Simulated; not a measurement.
# Meshes and cutoff for the phonons of Sb (Pm-3m, 1 atom in the cell)

Aim: how dense must the meshes and how high the cutoff be for the phonons of Sb (Pm-3m, 1 atom in the cell)?

Method: DFT PBEsol, scalar-relativistic, plane waves, PAW.

Report form: the programs' logs are mostly left out.

This is not the structure that Sb takes at ambient pressure and room temperature (space group No. 166); it is a model or a phase of other conditions.

## Step 1: Starting point

It takes space group Pm-3m (No. 221, cubic). Conventional cell: a = 3.062 Å, b = 3.062 Å, c = 3.062 Å, α = 90.00°, β = 90.00°, γ = 90.00°. Nearest to Sb lie 6 Sb at 3.06 Å.

## Step 2: Tight relaxation

Phonons need a cell at rest on their own settings, so the relaxation is repeated with tight tolerances on forces and stress on the k mesh and occupations of the first response run.

input.yaml

```yaml
crystal:
  lattice:
    - [3.0617437798, 0.0, 0.0]
    - [0.0, 3.0617437798, 0.0]
    - [0.0, 0.0, 3.0617437798]
  atoms:
    - { symbol: Sb, position: [0.0, 0.0, 0.0] }
kpoints:
  mp_grid: { grid: [16, 16, 16] }
hamiltonian:
  xc: pbesol
scf:
  occupations: { method: methfessel_paxton, width: 0.15 }
output:
  forces: true
  stress: true
  eigenvalues: true
  write_density: true
  write_potential: true
  elf: true
  volumetric_format: npy
relax:
  adjacent_minimum: "off"
  f_tol: 0.001
  max_steps: 60
  cell: { stress_tol: 0.01 }
```

Command:

```console
> dft run input.yaml --threads 4 --pin off --max-ram 7168MiB --backend cpu --events-out ev --progress --plain --runs-dir out
```

The job ended after 5.5 s (4 threads of Arm Neoverse V2, shared host; peak memory 0.36 GiB).

Little changed from the start: no atom moved by 0.005 Å and no cell edge by 0.1 %.

Numbers from this step:

- pressure: -2.72e-4 GPa
- volume per atom: 28.62 Å³
- gap on the k-mesh: 0 eV

Electrostatic potential energy in the ac plane at fractional y = 0.000, with atoms of Sb within 0.2 Å of it. With pseudopotentials it is smooth inside the atoms' cores, unlike the true potential.

Values in eV, 16 rows by 16 columns:
```
-15 -16 -17 -18 -15  -7   3   8   9   8   3  -7 -15 -18 -17 -16
-17 -17 -18 -17 -13  -3   5   9  10   9   5  -3 -13 -17 -18 -17
-18 -18 -17 -14  -8   1   7  10  11  10   7   1  -8 -14 -17 -18
-16 -15 -13  -8   0   6   9  11  12  11   9   6   0  -8 -13 -15
 -8  -7  -3   1   6   9  11  12  12  12  11   9   6   1  -3  -7
  3   3   5   7   9  11  12  13  13  13  12  11   9   7   5   3
  8   8   9  10  11  12  13  13  13  13  13  12  11  10   9   8
  9   9  10  11  12  12  13  13  13  13  13  12  12  11  10   9
  8   8   9  10  11  12  13  13  13  13  13  12  11  10   9   8
  3   3   5   7   9  11  12  13  13  13  12  11   9   7   5   3
 -8  -7  -3   1   6   9  11  12  12  12  11   9   6   1  -3  -7
-16 -15 -13  -8   0   6   9  11  12  11   9   6   0  -8 -13 -15
-18 -18 -17 -14  -8   1   7  10  11  10   7   1  -8 -14 -17 -18
-17 -17 -18 -17 -13  -3   5   9  10   9   5  -3 -13 -17 -18 -17
-15 -16 -17 -18 -15  -7   3   8   9   8   3  -7 -15 -18 -17 -16
-15 -15 -17 -18 -16  -8   3   8   9   8   3  -8 -16 -18 -17 -15
```
Columns run along a (3.1 Å; values clipped at the 3rd and 97th percentile), rows up along c (3.1 Å). Atoms in or near the plane, at fractional coordinates: Sb at (0.00, 0.00).

Valence density in the ac plane at fractional y = 0.000, with atoms of Sb within 0.2 Å of it. It is the smooth field of the valence electrons, not physical close to the nuclei.

Ten steps, logarithmic in the rise over the least value, from '0' (0 e/Å³) to '9' (23 e/Å³):
```
9975321111123579
8764321111123467
6543211101112345
4332110000011233
2221100000001122
1111000000000111
1111000000000111
1110000000000011
1111000000000111
1111000000000111
2221100000001122
4332110000011233
6543211101112345
8764321111123467
9975321111123579
9986421111124689
```
Columns run along a (3.1 Å), rows up along c (3.1 Å). Atoms in or near the plane, at fractional coordinates: Sb at (0.00, 0.00).

ELF in the ac plane at fractional y = 0.000, with atoms of Sb within 0.2 Å of it. It is the smooth field of the valence electrons, not physical close to the nuclei.

Ten even steps from '_' (0.00) to '@' (0.56):
```
______::++**%%@@@@@@%%**++::____
____..==**##%%@@@@@@%%##**==..__
::::==++**##%%%%##%%%%##**++==::
++++****####%%##**##%%####****++
****######%%**++==++**%%######**
%%%%%%%%%%**==------==**%%%%%%%%
@@@@@@%%##++--::::::--++##%%@@@@
@@@@@@##**==--::..::--==**##@@@@
@@@@@@%%##++--::::::--++##%%@@@@
%%%%%%%%%%**==------==**%%%%%%%%
****######%%**++==++**%%######**
++++****####%%##**##%%####****++
::::==++**##%%%%##%%%%##**++==::
____..==**##%%@@@@@@%%##**==..__
______::++**%%@@@@@@%%**++::____
______::++**%%@@@@@@%%**++::____
```
Columns run along a (3.1 Å), rows up along c (3.1 Å). Atoms in or near the plane, at fractional coordinates: Sb at (0.00, 0.00).

The forces vanish by symmetry and the pressure is 0.000 GPa, within the tolerances set. The cell now holds 28.62 Å³/atom.

## Step 3: Phonons on a q mesh

Stability and thermal properties need the whole zone. Linear response on a 4×4×4 q mesh gives force constants as far as a supercell of that size would.

input.yaml, the sections that differ from step 2:

```yaml
crystal:
  lattice:
    - [3.0587968375, 0.0, 0.0]
    - [0.0, 3.0587968375, 0.0]
    - [0.0, 0.0, 3.0587968375]
  atoms:
    - { symbol: Sb, position: [0.0, 0.0, 0.0] }
output:
  eigenvalues: true
phonons:
  method: dfpt
  qmesh: [4, 4, 4]
  temperatures: { t_max: 1000, t_step: 50 }
  qpath:
    path:
      - [[0.0, 0.0, 0.0], [0.0, 0.5, 0.0], [0.5, 0.5, 0.0], [0.0, 0.0, 0.0], [0.5, 0.5, 0.5], [0.0, 0.5, 0.0]]
      - [[0.5, 0.5, 0.5], [0.5, 0.5, 0.0]]
    npoints: 10
# kpoints, hamiltonian, scf: as in step 2
# relax: removed
```

It took 2.5 min on 4 threads; peak memory 1.9 GiB; 8.2 min of CPU time.

This step gave:

```
sum-rule residual before enforcement                    : 6.76e-6 eV/Å²
lowest frequency on the path                            : -101.7 cm⁻¹
highest frequency on the path or at a solved wavevector : 131.3 cm⁻¹
lowest mode on the q mesh (acoustic modes at Γ apart)   : -101.7 cm⁻¹
```

Frequencies (cm⁻¹) solved at each irreducible wavevector; negative means imaginary. Frequencies by wavevector, by row:

| q in reciprocal lattice units | star | mode 1 | mode 2 | mode 3 |
| --- | --- | --- | --- | --- |
| 0 0 0 | 1 | 0 | 0 | 0 |
| 0 0 0.25 | 6 | 31.9 | 31.9 | 103.2 |
| 0 0 -0.5 | 3 | 34.5 | 34.5 | 118.8 |
| 0 0.25 0.25 | 12 | 44.4 | 98.6 | 115.7 |
| 0 0.25 -0.5 | 12 | 47 | 92 | 110.5 |
| 0 -0.5 -0.5 | 3 | 48.7 | 96 | 96 |
| 0.25 0.25 0.25 | 8 | 109.1 | 109.1 | 131.3 |
| 0.25 0.25 -0.5 | 12 | 68.9 | 109.8 | 123 |
| 0.25 -0.5 -0.5 | 6 | 68.7 | 68.7 | 113.6 |
| -0.5 -0.5 -0.5 | 1 | -101.7 | -101.7 | -101.7 |

Interpolated from a 4×4×4 q mesh. Phonon branches along the path, in cm⁻¹:

| point | branch 1 | branch 2 | branch 3 |
| --- | --- | --- | --- |
| Γ | 0 | 0 | 0 |
| halfway | 32 | 32 | 103 |
| X | 34 | 34 | 119 |
| halfway | 47 | 92 | 110 |
| M | 49 | 96 | 96 |
| halfway | 44 | 99 | 116 |
| Γ | 0 | 0 | 0 |
| halfway | 109 | 109 | 131 |
| R | -102 | -102 | -102 |
| halfway | 69 | 110 | 123 |
| X | 34 | 34 | 119 |
| jump to R | -102 | -102 | -102 |
| halfway | 69 | 69 | 114 |
| M | 49 | 96 | 96 |

Symmetry leaves 10 wavevectors to solve. The lowest mode among them, the acoustic zeros apart, lies at q = (-0.5, -0.5, -0.5) and is imaginary, 101.7i cm⁻¹, so the energy falls along it.

## Step 4: Another q mesh, q mesh 2×2×2

The q mesh is changed to 2×2×2, to see how far the force constants must reach.

input.yaml: that of step 3 with these lines changed.

```diff
@@ -17,3 +17,3 @@
   method: dfpt
-  qmesh: [4, 4, 4]
+  qmesh: [2, 2, 2]
   temperatures: { t_max: 1000, t_step: 50 }
```

The job ended after 26 s (4 threads; peak memory 0.86 GiB).

This step gave:

- highest frequency on the path or at a solved wavevector: 118.8 cm⁻¹

Frequencies (cm⁻¹) solved at each irreducible wavevector; negative means imaginary. Frequencies by wavevector, by row:

| q in reciprocal lattice units | star | mode 1 | mode 2 | mode 3 |
| --- | --- | --- | --- | --- |
| 0 0 0 | 1 | 0 | 0 | 0 |
| 0 0 -0.5 | 3 | 34.5 | 34.5 | 118.8 |
| 0 -0.5 -0.5 | 3 | 48.7 | 96 | 96 |
| -0.5 -0.5 -0.5 | 1 | -101.7 | -101.7 | -101.7 |

Interpolated from a 2×2×2 q mesh, rough between the solved points. The phonon branches at the labelled points (cm⁻¹):

| point | branch 1 | branch 2 | branch 3 |
| --- | --- | --- | --- |
| Γ | 0 | 0 | 0 |
| halfway | 24 | 24 | 84 |
| X | 34 | 34 | 119 |
| halfway | 42 | 72 | 108 |
| M | 49 | 96 | 96 |
| halfway | 34 | 78 | 78 |
| Γ | 0 | 0 | 0 |
| halfway | 58 | 58 | 58 |
| R | -102 | -102 | -102 |
| halfway | 25 | 25 | 75 |
| X | 34 | 34 | 119 |
| jump to R | -102 | -102 | -102 |
| halfway | -63 | -24 | -24 |
| M | 49 | 96 | 96 |

On this path the spectrum ends at 119 cm⁻¹ (at X). A branch goes imaginary (drawn negative), down to -102 cm⁻¹ at R, so this structure is not a minimum of the harmonic energy.

## Step 5: Another q mesh, k-mesh 18×18×18, q mesh 3×3×3

The q mesh is changed to 3×3×3, to see how far the force constants must reach; the k mesh is 18×18×18, against 16×16×16 in the base run, so that the q mesh divides it.

input.yaml: that of step 4 with these lines changed.

```diff
@@ -8,3 +8,3 @@
 kpoints:
-  mp_grid: { grid: [16, 16, 16] }
+  mp_grid: { grid: [18, 18, 18] }
 hamiltonian:
@@ -17,3 +17,3 @@
   method: dfpt
-  qmesh: [2, 2, 2]
+  qmesh: [3, 3, 3]
   temperatures: { t_max: 1000, t_step: 50 }
```

The job ended after 98 s (4 threads; peak memory 2.6 GiB; 5.5 min of CPU time).

Frequencies (cm⁻¹) solved at each irreducible wavevector; negative means imaginary. Frequencies by wavevector, by row:

| q in reciprocal lattice units | star | mode 1 | mode 2 | mode 3 |
| --- | --- | --- | --- | --- |
| 0 0 0 | 1 | 0 | 0 | 0 |
| 0 0 0.3333 | 6 | 33.9 | 33.9 | 113.1 |
| 0 0.3333 0.3333 | 12 | 47.1 | 115.3 | 128.8 |
| 0.3333 0.3333 0.3333 | 8 | 124.8 | 124.8 | 140.6 |

## Step 6: Another q mesh, k-mesh 18×18×18, q mesh 6×6×6

The q mesh is changed to 6×6×6, to see how far the force constants must reach; the k mesh is 18×18×18, against 16×16×16 in the base run, so that the q mesh divides it.

input.yaml: that of step 5 with these lines changed.

```diff
@@ -17,3 +17,3 @@
   method: dfpt
-  qmesh: [3, 3, 3]
+  qmesh: [6, 6, 6]
   temperatures: { t_max: 1000, t_step: 50 }
```

Wall time 11 min (4 threads); peak memory 3.8 GiB.

Frequencies (cm⁻¹) solved at each irreducible wavevector; negative means imaginary. Frequencies by wavevector, by row:

| q in reciprocal lattice units | star | mode 1 | mode 2 | mode 3 |
| --- | --- | --- | --- | --- |
| 0 0 0 | 1 | 0 | 0 | 0 |
| 0 0 0.1667 | 6 | 22.1 | 22.1 | 80.5 |
| 0 0 0.3333 | 6 | 33.9 | 33.9 | 113.1 |
| 0 0 -0.5 | 3 | 35.2 | 35.2 | 86.3 |
| 0 0.1667 0.1667 | 12 | 31.8 | 77.1 | 89.5 |
| 0 0.1667 0.3333 | 24 | 41.7 | 84.3 | 118 |
| 0 0.1667 -0.5 | 12 | 41.8 | 83.8 | 83.9 |
| 0 0.3333 0.3333 | 12 | 47.1 | 115.3 | 128.8 |
| 0 0.3333 -0.5 | 12 | 45.8 | 88 | 120.2 |
| 0 -0.5 -0.5 | 3 | 45.1 | 96 | 96 |
| 0.1667 0.1667 0.1667 | 8 | 79.5 | 79.5 | 96.8 |
| 0.1667 0.1667 0.3333 | 24 | 82.8 | 92.2 | 123.1 |
| 0.1667 0.1667 -0.5 | 12 | 81.7 | 82.7 | 93.6 |
| 0.1667 0.3333 0.3333 | 24 | 91.4 | 119.7 | 132.8 |
| 0.1667 0.3333 -0.5 | 24 | 83.7 | 90.7 | 126.1 |
| 0.1667 -0.5 -0.5 | 6 | 77.2 | 77.2 | 89.4 |
| 0.3333 0.3333 0.3333 | 8 | 124.8 | 124.8 | 140.6 |
| 0.3333 0.3333 -0.5 | 12 | 69.5 | 122.2 | 132.8 |
| 0.3333 -0.5 -0.5 | 6 | -44.9 | -44.9 | 119.8 |
| -0.5 -0.5 -0.5 | 1 | -97.8 | -97.8 | -97.8 |

## Step 7: Side by side

Times are for 4 threads of Arm Neoverse V2, shared host. Results by setting:

| no. | q mesh | k-mesh | lowest frequency on the path (cm⁻¹) | time | memory (GiB) |
| --- | --- | --- | --- | --- | --- |
| 1 | 2×2×2 | 16×16×16 | -101.7 | 26 s | 0.86 |
| 2 | 3×3×3 | 18×18×18 | 0 | 98 s | 2.6 |
| 3 | 6×6×6 | 18×18×18 | -97.76 | 11 min | 3.8 |

The runs together. Table of phonon density of states by wavenumber; read off at these points; values in 1/cm⁻¹/cell:

| wavenumber (cm⁻¹) | 2×2×2, 16×16×16 | 3×3×3, 18×18×18 | 6×6×6, 18×18×18 |
| --- | --- | --- | --- |
| -100.0 | 5.7e-4 | - | - |
| -90.0 | 0.00261 | - | 1.8e-4 |
| -80.0 | 0.00367 | - | 4.0e-4 |
| -70.0 | 0.00424 | - | 4.4e-4 |
| -60.0 | 0.00485 | - | 4.0e-4 |
| -50.0 | 0.00466 | - | 3.6e-4 |
| -40.0 | 0.00428 | - | 3.2e-4 |
| -30.0 | 0.00374 | - | 3.1e-4 |
| -20.0 | 0.00320 | - | 3.2e-4 |
| -10.0 | 0.00307 | - | 3.4e-4 |
| 0.0 | 0.00326 | - | 3.6e-4 |
| 10.0 | 0.00419 | 6.0e-4 | 6.8e-4 |
| 20.0 | 0.00907 | 0.00303 | 0.00198 |
| 30.0 | 0.0216 | 0.00766 | 0.0054 |
| 40.0 | 0.0782 | 0.0204 | 0.0190 |
| 47.0 | 0.0328 | 0.0245 | 0.044 |
| 50.0 | 0.0291 | 0.0255 | 0.0267 |
| 53.0 | 0.0298 | 0.0267 | 0.0231 |
| 60.0 | 0.0258 | 0.0206 | 0.0171 |
| 70.0 | 0.0247 | 0.0185 | 0.0177 |
| 80.0 | 0.0247 | 0.0179 | 0.0186 |
| 90.0 | 0.0251 | 0.0183 | 0.0386 |
| 100.0 | 0.0181 | 0.0192 | 0.0331 |
| 110.0 | 0.0109 | 0.0214 | 0.0385 |
| 115.0 | 0.00683 | 0.0232 | 0.0466 |

## Step 8: Another k mesh, k-mesh 6×6×6, q mesh 2×2×2

The k mesh is changed to 6×6×6 on a small fixed q mesh, to find the coarsest that serves.

input.yaml: that of step 6 with these lines changed.

```diff
@@ -8,3 +8,3 @@
 kpoints:
-  mp_grid: { grid: [18, 18, 18] }
+  mp_grid: { grid: [6, 6, 6] }
 hamiltonian:
@@ -17,3 +17,3 @@
   method: dfpt
-  qmesh: [6, 6, 6]
+  qmesh: [2, 2, 2]
   temperatures: { t_max: 1000, t_step: 50 }
```

Run time: 3.1 s. Hardware: 4 threads; peak memory 0.39 GiB.

The run finished; it serves as a test, and its numbers are not taken as the result.

## Step 9: Another k mesh, k-mesh 8×8×8, q mesh 2×2×2

The k mesh is changed to 8×8×8 on a small fixed q mesh, to find the coarsest that serves.

input.yaml: that of step 8 with these lines changed.

```diff
@@ -8,3 +8,3 @@
 kpoints:
-  mp_grid: { grid: [6, 6, 6] }
+  mp_grid: { grid: [8, 8, 8] }
 hamiltonian:
```

The job ended after 5 s (4 threads; peak memory 0.45 GiB).

The run finished; it serves as a test, and its numbers are not taken as the result.

## Step 10: Another k mesh, k-mesh 12×12×12, q mesh 2×2×2

The k mesh is changed to 12×12×12 on a small fixed q mesh, to find the coarsest that serves.

input.yaml: that of step 9 with these lines changed.

```diff
@@ -8,3 +8,3 @@
 kpoints:
-  mp_grid: { grid: [8, 8, 8] }
+  mp_grid: { grid: [12, 12, 12] }
 hamiltonian:
```

Run time: 12 s. Hardware: 4 threads; peak memory 0.62 GiB; 42 s of CPU time.

Frequencies (cm⁻¹) solved at each irreducible wavevector; negative means imaginary. Frequencies by wavevector, by row:

| q in reciprocal lattice units | star | mode 1 | mode 2 | mode 3 |
| --- | --- | --- | --- | --- |
| 0 0 0 | 1 | 0 | 0 | 0 |
| 0 0 -0.5 | 3 | 35.3 | 35.3 | 103.3 |
| 0 -0.5 -0.5 | 3 | 45.4 | 86.8 | 86.8 |
| -0.5 -0.5 -0.5 | 1 | -133.5 | -133.5 | -133.5 |

Against step 4 (now k-mesh 12×12×12), the highest frequency on the path or at a solved wavevector goes from 119 to 103 cm⁻¹ (-13 %), the lowest mode on the q mesh (acoustic modes at Γ apart) goes from -102 cm⁻¹ to -133 cm⁻¹ and the lowest frequency on the path goes from -102 cm⁻¹ to -133 cm⁻¹. The highest frequency on the path or at a solved wavevector is not yet settled against the k-mesh.

## Step 11: Another k mesh, q mesh 2×2×2

The k mesh is changed to 16×16×16 on a small fixed q mesh, to find the coarsest that serves.

input.yaml: that of step 10 with these lines changed.

```diff
@@ -8,3 +8,3 @@
 kpoints:
-  mp_grid: { grid: [12, 12, 12] }
+  mp_grid: { grid: [16, 16, 16] }
 hamiltonian:
```

It took 23 s on 4 threads; peak memory 0.86 GiB; 86 s of CPU time.

Frequencies (cm⁻¹) solved at each irreducible wavevector; negative means imaginary. Frequencies by wavevector, by row:

| q in reciprocal lattice units | star | mode 1 | mode 2 | mode 3 |
| --- | --- | --- | --- | --- |
| 0 0 0 | 1 | 0 | 0 | 0 |
| 0 0 -0.5 | 3 | 34.5 | 34.5 | 118.8 |
| 0 -0.5 -0.5 | 3 | 48.7 | 96 | 96 |
| -0.5 -0.5 -0.5 | 1 | -101.7 | -101.7 | -101.7 |

## Step 12: Another k mesh, k-mesh 24×24×24, q mesh 2×2×2

The k mesh is changed to 24×24×24 on a small fixed q mesh, to find the coarsest that serves.

input.yaml: that of step 11 with these lines changed.

```diff
@@ -8,3 +8,3 @@
 kpoints:
-  mp_grid: { grid: [16, 16, 16] }
+  mp_grid: { grid: [24, 24, 24] }
 hamiltonian:
```

The job ended after 72 s (4 threads; peak memory 1.9 GiB; 4.5 min of CPU time).

Against step 4 (now k-mesh 24×24×24), the highest frequency on the path or at a solved wavevector goes from 119 cm⁻¹ to 92.6 cm⁻¹ and the lowest frequency on the path goes from -102 cm⁻¹ to -91.6 cm⁻¹.

## Step 13: The series together

Times are for 4 threads of Arm Neoverse V2, shared host. The series side by side:

| no. | k-mesh | lowest mode on the q mesh (acoustic modes at Γ apart) (cm⁻¹) | highest frequency on the path or at a solved wavevector (cm⁻¹) | time | memory (GiB) |
| --- | --- | --- | --- | --- | --- |
| 1 | 12×12×12 | -133.5 | 103.3 | 12 s | 0.62 |
| 2 | 16×16×16 | -101.7 | 118.8 | 23 s | 0.86 |
| 3 | 24×24×24 | -91.58 | 92.64 | 72 s | 1.9 |

(Continued in part 2 of 2.)

[Logs are printed without paths, hosts, clocks, repeated set-up lines and the standing remarks that a program may print on its own settings, such as how far it seeks lower states.]

[Hosts, paths, dates, database ids (printed as entryN), source tags and the programs' standing remarks are cut or masked in the printed files.]
